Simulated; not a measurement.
# Sr2TaGaO6 (I4/m): the r2SCAN gap against the wavefunction cutoff

How far can the wavefunction cutoff be lowered for the gap of Sr2TaGaO6 (I4/m)?

Method: DFT, r2SCAN, plane waves, PAW; PAW set soft_1.

### 1. Starting point

The structure is tetragonal, space group I4/m (No. 87). The conventional cell has a = 5.575 Å, b = 5.575 Å, c = 7.895 Å, α = 90.00°, β = 90.00°, γ = 90.00°. Nearest to Sr lie 12 O at 2.70 to 2.89 Å. Ta has 6 O at 1.97 to 1.98 Å nearest. Nearest to Ga lie 6 O at 1.97 to 1.98 Å. Nearest to O lie 1 Ga at 1.97 Å and 1 Ta at 1.97 Å and 4 Sr at 2.79 Å. Nearest to O lie 1 Ga at 1.98 Å and 1 Ta at 1.98 Å and 4 Sr at 2.70 to 2.89 Å. Farther neighbours and most contacts between anions are not listed.

The cell and positions come from the Crystallography Open Database and are kept as given unless a step says otherwise. Spin-orbit coupling is left out unless a step names it.

### 2. Wavefunction cutoff: 220 eV

Contents of input.yaml:

```yaml
crystal:
  lattice:
    - [-2.787695, 2.787695, 3.94745]
    - [2.787695, -2.787695, 3.94745]
    - [2.787695, 2.787695, -3.94745]
  atoms:
    - { symbol: Sr, position: [0.75, 0.25, 0.5] }
    - { symbol: Sr, position: [0.25, 0.75, 0.5] }
    - { symbol: Ta, position: [0.5, 0.5, 0.0] }
    - { symbol: Ga, position: [0.0, 0.0, 0.0] }
    - { symbol: O, position: [0.2499, 0.2499, 0.0] }
    - { symbol: O, position: [0.7501, 0.7501, 0.0] }
    - { symbol: O, position: [0.2327, 0.2671, 0.4998] }
    - { symbol: O, position: [0.2671, 0.7673, 0.0344] }
    - { symbol: O, position: [0.7673, 0.7329, 0.5002] }
    - { symbol: O, position: [0.7329, 0.2327, 0.9656] }
kpoints:
  mp_grid: { grid: [6, 6, 6] }
  band_path:
    path:
      - [0.0, 0.0, 0.0]
      - [0.0, 0.0, 0.5]
      - [0.25, 0.25, 0.25]
      - [0.0, 0.5, 0.0]
      - [0.5, 0.5, -0.5]
      - [0.37468013, 0.62531987, -0.37468013]
      - [-0.37468013, 0.37468013, 0.37468013]
      - [-0.24936026, 0.24936026, 0.5]
    npoints: 1
hamiltonian:
  xc: r2scan
  pseudopotentials: { kind: paw, paw: { folder: soft_1 } }
scf:
  occupations: { method: fermi_dirac, width: 0.02 }
  n_extra_bands: 7
  max_iter: 80
output:
  eigenvalues: true
  forces: true
  stress: true
basis:
  ecutwfc: 220.0
```

Command:

```
$ dft run input.yaml --threads 24 --pin off --max-ram 82944MiB --backend cuda --events-out ev --progress --plain --runs-dir out --devices 1 --max-vram 78GiB
```

Numbers of over 12 decimals in the logs are rounded to 6 here.

Output:

```text
Warning: basis.ecutwfc = 220 eV is below the records' recommended 500 eV, and the density's cutoff is lower with it unless basis.ecutrho_ratio is high enough to keep the records' density cutoff: compare with a run at a higher cutoff
scf.n_extra_bands = 7 over 41 filled bands (N_el = 82.0): the run solves 48 bands
GPUs: using 1 of 1 available (devices: 1).
Engine: dft, aarch64-unknown-linux-gnu
Pseudopotentials: kind: paw
Pseudopotential: Sr, paw, valence charge 10, recommended cutoff 500 eV (meta_gga), soft_1/Sr.paw
Pseudopotential: Ta, paw, valence charge 13, recommended cutoff 500 eV (meta_gga), soft_1/Ta.paw
Pseudopotential: Ga, paw, valence charge 13, recommended cutoff 500 eV (meta_gga), soft_1/Ga.paw
Pseudopotential: O, paw, valence charge 6, recommended cutoff 500 eV (meta_gga), soft_1/O.paw
Functional definition: r2SCAN
  parameter k0 = 0.174
  parameter k1 = 0.065
  parameter a1 = 4.9479
  exchange = r2scan_x(k0 = k0, k1 = k1, a1 = a1)
  correlation = r2scan_c
concurrent solve slots: 18 of 24 are kept, ahead of what memory takes: no pass of the eigensolver takes more rounds on 18
device memory: the entry about to start is reckoned to put 10.0 GiB on a device that reports 157.3 GiB free (of which the cap on the GPU budget leaves the run 78.0 GiB)
GPU FFT provider: cuFFT
GPU libraries: cuBLAS 13.8.1, cuFFT 12.4.0, cuSOLVER 12.3.2
GPU matrix products: emulated (plane waves: as basis.precision tells), large ones in fixed point in workspaces of 1.00 GiB
Crystal: 10 atoms, lattice volume = 122.706 Å³
Basis set: ecut = 220 eV, 909 PW (Γ), exchange–correlation on 108×108×108 points (64 copies of the dense FFT grid, shifted against one another)
Bands: 48, of which v1, the nominal top of the filled ones, is band 41 counted from 1 (40 counted from 0)
Symmetry: 8 space group operations
Space group: I4/m (ITA 87), of the structure as read, at distance tolerance 5.0e-5 Å
k-points: 36 of 216
Non-local potential: Sr, projectors of the file, l = 0: 3, l = 1: 2, l = 2: 2
Non-local potential: Ta, projectors of the file, l = 0: 3, l = 1: 2, l = 2: 2, l = 3: 1
Non-local potential: Ga, projectors of the file, l = 0: 2, l = 1: 2, l = 2: 3, l = 3: 1
Non-local potential: O, projectors of the file, l = 0: 2, l = 1: 2, l = 2: 1
PAW form: soft (Blöchl's): semilocal exchange-correlation on the pseudo side does not see the compensation charge
PAW frozen core: Sr, regenerated for the run's functional (the file was generated under x = pbe(κ = 0.804, μ = 0.219515), c = pbe(β = 0.066725))
PAW frozen core: Ta, regenerated for the run's functional (the file was generated under x = pbe(κ = 0.804, μ = 0.219515), c = pbe(β = 0.066725))
PAW frozen core: Ga, regenerated for the run's functional (the file was generated under x = pbe(κ = 0.804, μ = 0.219515), c = pbe(β = 0.066725))
PAW frozen core: O, regenerated for the run's functional (the file was generated under x = pbe(κ = 0.804, μ = 0.219515), c = pbe(β = 0.066725))
PAW one-centre angular grid: Sr, 302 points (default); XC on 160 Gauss nodes
PAW one-centre angular grid: Ta, 590 points (default); XC on 160 Gauss nodes
PAW one-centre angular grid: Ga, 590 points (default); XC on 160 Gauss nodes
PAW one-centre angular grid: O, 302 points (default); XC on 160 Gauss nodes
Initial density: superposition of atomic densities (chi_scale 0.1, normalization cell, long waves kept (reshape's long-wave potential 0.00 eV rms))
Initial wavefunctions: pseudopotential atomic-orbital guess
GPU buffer pool allocated for 19683 grid points (all kernels)
GPU transforms: local potential and band sums: pruned to the plane-wave sphere, on 27×27×27
Functional: x = r2scan, c = r2scan; τ floored in thin density (d = 2e-4 eV/Å³)
SCF iter   1: F=—  HF=-24250.866368 eV  |F-HF|=—  |Δ(HF+E_count)|=         —  Δρ=1.11e-1  dr2=6.48e0  dr2_τ=4.86e-1  ethr=3.10e-3  ⟨swp⟩=10.9  Hψ=8334  notcnv=0
preconditioner: auto → Resta (q_TF=auto, 2.551 Å⁻¹)  ε∞=4.3  [insulator: Δε(μ)=4.269 eV  Ē_g=15.378 eV  σ=0.020 eV  W_gap=1.00  n_scr=26 (ndim 8)  ℏωp=28.0 eV  f_vac=0.000  D(μ)=0.00/eV (n_scr^D=0)  ε∞_Penn≈4.3]
SCF iter   2: F=—  HF=-24250.343602 eV  |F-HF|=—  |Δ(HF+E_count)|=   5.23e-1  Δρ=5.46e-2  dr2=1.93e0  dr2_τ=1.61e-1  ethr=3.10e-3  ⟨swp⟩=3.1  Hψ=3222  notcnv=0  defer=68
SCF iter   3: F=—  HF=-24250.136853 eV  |F-HF|=—  |Δ(HF+E_count)|=   2.07e-1  Δρ=1.96e-2  dr2=2.47e-1  dr2_τ=8.02e-2  ethr=2.36e-3  ⟨swp⟩=2.7  Hψ=2528  notcnv=0  defer=68
SCF iter   4: F=—  HF=-24250.113257 eV  |F-HF|=—  |Δ(HF+E_count)|=   2.36e-2  Δρ=3.37e-3  dr2=1.01e-2  dr2_τ=1.24e-3  ethr=3.01e-4  ⟨swp⟩=3.0  Hψ=3042  notcnv=0  defer=83
SCF iter   5: F=—  HF=-24250.117996 eV  |F-HF|=—  |Δ(HF+E_count)|=   4.74e-3  Δρ=1.06e-3  dr2=9.90e-4  dr2_τ=9.76e-5  ethr=1.23e-5  ⟨swp⟩=2.8  Hψ=2985  notcnv=0  defer=83
SCF iter   6: F=—  HF=-24250.118322 eV  |F-HF|=—  |Δ(HF+E_count)|=   3.25e-4  Δρ=2.68e-4  dr2=6.27e-5  dr2_τ=1.05e-5  ethr=1.21e-6  ⟨swp⟩=2.0  Hψ=2887  notcnv=0  defer=83
SCF iter   7: F=—  HF=-24250.118873 eV  |F-HF|=—  |Δ(HF+E_count)|=   5.51e-4  Δρ=5.90e-5  dr2=2.12e-6  dr2_τ=4.87e-7  ethr=7.65e-8  ⟨swp⟩=2.0  Hψ=2692  notcnv=0  defer=83
SCF iter   8: F=-24250.118876 eV  HF=-24250.118876 eV  |F-HF|=1.79e-8  |Δ(HF+E_count)|=   2.91e-6  Δρ=8.58e-6  dr2=9.74e-8  dr2_τ=7.28e-9  ethr=1.22e-10  ⟨swp⟩=13.6  Hψ=9504  notcnv=0
SCF 1 converged in 8 iterations: F = -24250.118876 eV  dr2 = 9.74e-8
[...]
device memory: the entry about to start is reckoned to put 4.5 GiB on a device that reports 157.2 GiB free (of which the cap on the GPU budget leaves the run 78.0 GiB)
NSCF: frozen V_eff on 8 k-points
SCF converged after 8 iterations
Free energy (F): -24250.118876 eV
Harris-Foulkes:  -24250.118876 eV  (|F-HF|=1.79e-8)
Internal energy: -24250.118876 eV  (E = F + TS)
E sigma→0 (E₀):  -24250.118876 eV
Fermi energy:    12.008415 eV
--- Per-component energies (eV) ---
  E_band       = -326.422365
  E_kinetic    = 2054.056931
  E_local      = -5093.987524  (includes V_loc(G=0)·N_el)
  E_nonlocal   = 642.691709
  E_hartree    = 2113.813836
  E_xc         = -1140.151470
  E_vxc        = -1302.313050  (∫ρ·V_xc dr)
  E_paw        = -16764.413081  (= ΣΔE_a)
  E_vpaw       = -929.925947  (= ΣTr[D̂ρ^β])
  E_aug_tail   = -0.014432  (compensation charges beyond the density's cutoff)
  E_vtau       = 75.438441  (kinetic-family band-sum trace: ∫τ·v_τ [+ j·A + Jᵃ·Aᵃ] dr)
  E_ewald      = -6060.221522
  E_core_change = -1.893322  (= ΣΔE_core)
  E_smearing   = -0.000000  (= −TS)
  E_closure    = -0.000000  (closes the sum)
  Σ components = -24250.118876   (vs F -24250.118876, Δ=0.00e0)
--- Forces (eV/Å), atoms counted from 1 ---
  atom   1  Sr     0.00000000     0.00000000     0.00000000
  atom   2  Sr     0.00000000     0.00000000     0.00000000
  atom   3  Ta    -0.00000000     0.00000000     0.00000000
  atom   4  Ga    -0.00000000     0.00000000     0.00000000
  atom   5  O      0.00000000     0.00000000     0.43872733
  atom   6  O      0.00000000     0.00000000    -0.43872733
  atom   7  O      0.27163680     0.38863841    -0.00000000
  atom   8  O     -0.38863841     0.27163680    -0.00000000
  atom   9  O     -0.27163680    -0.38863841     0.00000000
  atom  10  O      0.38863841    -0.27163680    -0.00000000
  max |Σ_I F_I| component: 5.55e-17 eV/Å
--- Stress (GPa, compression-positive) ---
        3.067048       0.000000       0.000000
       -0.000000       3.067048       0.000000
        0.000000      -0.000000       3.910887
  P = ⅓ Tr σ = 3.3483 GPa (33.483 kbar)
--- Band table (eV; the first three rows and the last of 36) ---
  k-point 0: bands = [... 37 lower, 9.1424, 9.6026, 9.6771, 9.6771, 14.3331, 14.3331, 14.3633, 15.4716, ... 3 higher]
  k-point 1: bands = [... 37 lower, 8.9177, 9.3364, 9.3666, 9.6537, 14.3735, 14.6563, 14.6591, 16.0466, ... 3 higher]
  k-point 2: bands = [... 37 lower, 8.6058, 8.8738, 8.8993, 9.6393, 14.4727, 15.1116, 15.1880, 16.0864, ... 3 higher]
  k-point 35: bands = [... 37 lower, 8.0701, 8.5834, 8.5834, 9.4945, 14.5225, 15.3979, 15.4249, 15.4249, ... 3 higher]
```

The job ended after 1.7 s (1 × NVIDIA GB200 (shared by 2 runs) with 24 threads of Arm Neoverse V2, shared host; peak memory 1 GiB; 8 s of CPU time).

This step gave:

```
pressure             : 3.348 GPa
gap                  : 4.656 eV
valence top at       : Γ
conduction bottom at : Γ
least direct gap     : 4.656 eV
```

The gap is direct, at Γ.

### 3. Wavefunction cutoff: 350 eV

input.yaml: that of step 2 with these lines changed.

```diff
@@ -33,3 +33,3 @@
 scf:
-  occupations: { method: fermi_dirac, width: 0.02 }
+  occupations: { method: fixed }
   n_extra_bands: 7
@@ -41,2 +41,2 @@
 basis:
-  ecutwfc: 220.0
+  ecutwfc: 350.0
```

Output:

```text
[...]
GPUs: using 1 of 1 available (devices: 1).
[...]
GPU FFT provider: cuFFT
GPU libraries: cuBLAS 13.8.1, cuFFT 12.4.0, cuSOLVER 12.3.2
[...]
Crystal: 10 atoms, lattice volume = 122.706 Å³
Basis set: ecut = 350 eV, 1837 PW (Γ), exchange–correlation on 144×144×144 points (64 copies of the dense FFT grid, shifted against one another)
[...]
k-point 0: bands = [... 37 lower, 9.0708, 9.5748, 9.6536, 9.6536, 14.2213, 14.2213, 14.2498, 15.6773, ... 3 higher]
  k-point 1: bands = [... 37 lower, 8.9205, 9.3471, 9.3698, 9.6395, 14.2592, 14.5144, 14.5256, 16.1093, ... 3 higher]
  k-point 2: bands = [... 37 lower, 8.5825, 8.8685, 8.8837, 9.6079, 14.3458, 15.0135, 15.0865, 16.1882, ... 3 higher]
  k-point 35: bands = [... 37 lower, 8.1364, 8.7294, 8.7294, 9.5694, 14.4077, 15.3821, 15.3821, 15.5849, ... 3 higher]
[key lines of the parts left out:]
SCF converged after 9 iterations
Free energy (F): -24271.866895 eV
Fermi energy:    9.653592 eV
P = ⅓ Tr σ = 0.0901 GPa (0.901 kbar)
```

Elapsed: 1.6 s, on 1 × NVIDIA GB200 (shared by 2 runs) with 24 threads; peak memory 1.1 GiB.

This step gave:

* pressure: 0.09011 GPa
* gap: 4.568 eV
* valence top at: Γ
* conduction bottom at: Γ
* least direct gap: 4.568 eV

The gap is 4.568 eV, −0.088 eV from the run before at this level.

### 4. Wavefunction cutoff: 500 eV (the default)

input.yaml, the sections that differ from step 3:

```yaml
kpoints:
  mp_grid: { grid: [6, 6, 6] }
  band_path:
    path:
      - [[0.0, 0.0, 0.0], [0.0, 0.0, 0.5], [0.25, 0.25, 0.25], [0.0, 0.5, 0.0], [0.0, 0.0, 0.0], [0.5, 0.5, -0.5], [0.37468013, 0.62531987, -0.37468013]]
      - [[-0.37468013, 0.37468013, 0.37468013], [0.0, 0.0, 0.0]]
      - [[0.0, 0.0, 0.5], [-0.24936026, 0.24936026, 0.5]]
      - [[0.5, 0.5, -0.24936026], [0.5, 0.5, -0.5]]
    npoints: 10
scf:
  occupations: { method: fermi_dirac, width: 0.02 }
  n_extra_bands: 7
# crystal, hamiltonian, output: as in step 3
# basis: removed
```

Output:

```text
[...]
GPUs: using 1 of 1 available (devices: 1).
[...]
GPU FFT provider: cuFFT
GPU libraries: cuBLAS 13.8.1, cuFFT 12.4.0, cuSOLVER 12.3.2
[...]
Crystal: 10 atoms, lattice volume = 122.706 Å³
Basis set: ecut = 500 eV, 3119 PW (Γ), exchange–correlation on 180×180×180 points (64 copies of the dense FFT grid, shifted against one another)
[...]
k-point 0: bands = [... 37 lower, 9.0753, 9.5760, 9.6536, 9.6536, 14.2229, 14.2229, 14.2508, 15.6782, ... 3 higher]
  k-point 1: bands = [... 37 lower, 8.9229, 9.3481, 9.3708, 9.6403, 14.2606, 14.5157, 14.5269, 16.1106, ... 3 higher]
  k-point 2: bands = [... 37 lower, 8.5844, 8.8703, 8.8853, 9.6085, 14.3469, 15.0147, 15.0873, 16.1941, ... 3 higher]
  k-point 35: bands = [... 37 lower, 8.1342, 8.7272, 8.7272, 9.5656, 14.4075, 15.3807, 15.3807, 15.5896, ... 3 higher]
[key lines of the parts left out:]
SCF converged after 9 iterations
Free energy (F): -24272.171265 eV
Fermi energy:    11.943024 eV
P = ⅓ Tr σ = 0.0565 GPa (0.565 kbar)
```

Elapsed: 2.2 s, on 1 × NVIDIA GB200 (shared by 2 runs) with 24 threads; peak memory 1.2 GiB.

This step gave:

| Quantity | Value |
| --- | --- |
| pressure | 0.05649 GPa |
| gap | 4.569 eV |
| valence top at | Γ |
| conduction bottom at | Γ |
| least direct gap | 4.569 eV |

The gap is 4.569 eV, +0.002 eV from the run before at this level.

### 5. Wavefunction cutoff: 750 eV

input.yaml, the sections that differ from step 4:

```yaml
kpoints:
  mp_grid: { grid: [6, 6, 6] }
  band_path:
    path:
      - [0.0, 0.0, 0.0]
      - [0.0, 0.0, 0.5]
      - [0.25, 0.25, 0.25]
      - [0.0, 0.5, 0.0]
      - [0.5, 0.5, -0.5]
      - [0.37468013, 0.62531987, -0.37468013]
      - [-0.37468013, 0.37468013, 0.37468013]
      - [-0.24936026, 0.24936026, 0.5]
    npoints: 1
scf:
  occupations: { method: fixed }
  n_extra_bands: 7
  max_iter: 80
basis:
  ecutwfc: 750.0
# crystal, hamiltonian, output: as in step 4
```

Output:

```text
[...]
GPUs: using 1 of 1 available (devices: 1).
[...]
GPU FFT provider: cuFFT
GPU libraries: cuBLAS 13.8.1, cuFFT 12.4.0, cuSOLVER 12.3.2
[...]
Crystal: 10 atoms, lattice volume = 122.706 Å³
Basis set: ecut = 750 eV, 5769 PW (Γ), exchange–correlation on 200×200×200 points (64 copies of the dense FFT grid, shifted against one another)
[...]
k-point 0: bands = [... 37 lower, 9.0751, 9.5758, 9.6535, 9.6535, 14.2224, 14.2224, 14.2502, 15.6781, ... 3 higher]
  k-point 1: bands = [... 37 lower, 8.9228, 9.3480, 9.3707, 9.6401, 14.2601, 14.5151, 14.5263, 16.1104, ... 3 higher]
  k-point 2: bands = [... 37 lower, 8.5843, 8.8702, 8.8852, 9.6083, 14.3463, 15.0139, 15.0865, 16.1934, ... 3 higher]
  k-point 35: bands = [... 37 lower, 8.1343, 8.7271, 8.7271, 9.5654, 14.4068, 15.3798, 15.3798, 15.5890, ... 3 higher]
[key lines of the parts left out:]
SCF converged after 9 iterations
Free energy (F): -24272.199529 eV
Fermi energy:    9.653464 eV
P = ⅓ Tr σ = 0.0481 GPa (0.481 kbar)
```

Elapsed: 2.9 s, on 1 × NVIDIA GB200 (shared by 2 runs) with 24 threads; peak memory 1.3 GiB.

This step gave:

```
pressure             : 0.04809 GPa
gap                  : 4.569 eV
valence top at       : Γ
conduction bottom at : Γ
least direct gap     : 4.569 eV
```

The gap is 4.569 eV, as in the run before at this level.

### 6. The series

Differences are against the last row; a negative gap means that bands overlap, and a run with a band path holds that path's time. Times are wall times on 1 × NVIDIA GB200 (shared by 2 runs) with 24 threads of Arm Neoverse V2, shared host, good to a factor of about two.

```tsv
wavefunction cutoff	gap (eV)	direct gap (eV)	gap error (eV)	energy error (meV/atom)	irreducible k	time
220 eV	4.656	4.656	+0.087	+2208.1	36	1.7 s
350 eV	4.568	4.568	−0.001	+33.3	36	1.6 s
500 eV	4.569	4.569	+0.0004	+2.8	36	2.2 s
750 eV	4.569	4.569	+0.000	+0.0	36	2.9 s
```

### 7. Outcome

| Quantity | Value |
| --- | --- |
| 220 eV | 4.656 eV |
| 350 eV | 4.568 eV |
| 500 eV | 4.569 eV |
| 750 eV | 4.569 eV |

What this shows: The gap holds to 0.02 eV from 350 eV on. At 220 eV the gap is off by +0.087 eV and the energy by +2208 meV/atom.

[Paths, hosts, dates, memory and timing lines, banners, echoed tables and standing remarks are left out of the program output.]

[Logs are printed without paths, hosts, clocks, repeated set-up lines and the standing remarks that a program may print on its own settings, such as how far it seeks lower states.]

[Runs of the session that timed out or met a known fault of the program may be left out.]

[Cells called generated may have been cut or substituted from an entry of the Crystallography Open Database or the Materials Project.]

[Hosts, paths, dates, database ids (printed as entryN), source tags and the programs' standing remarks are cut or masked in the printed files.]
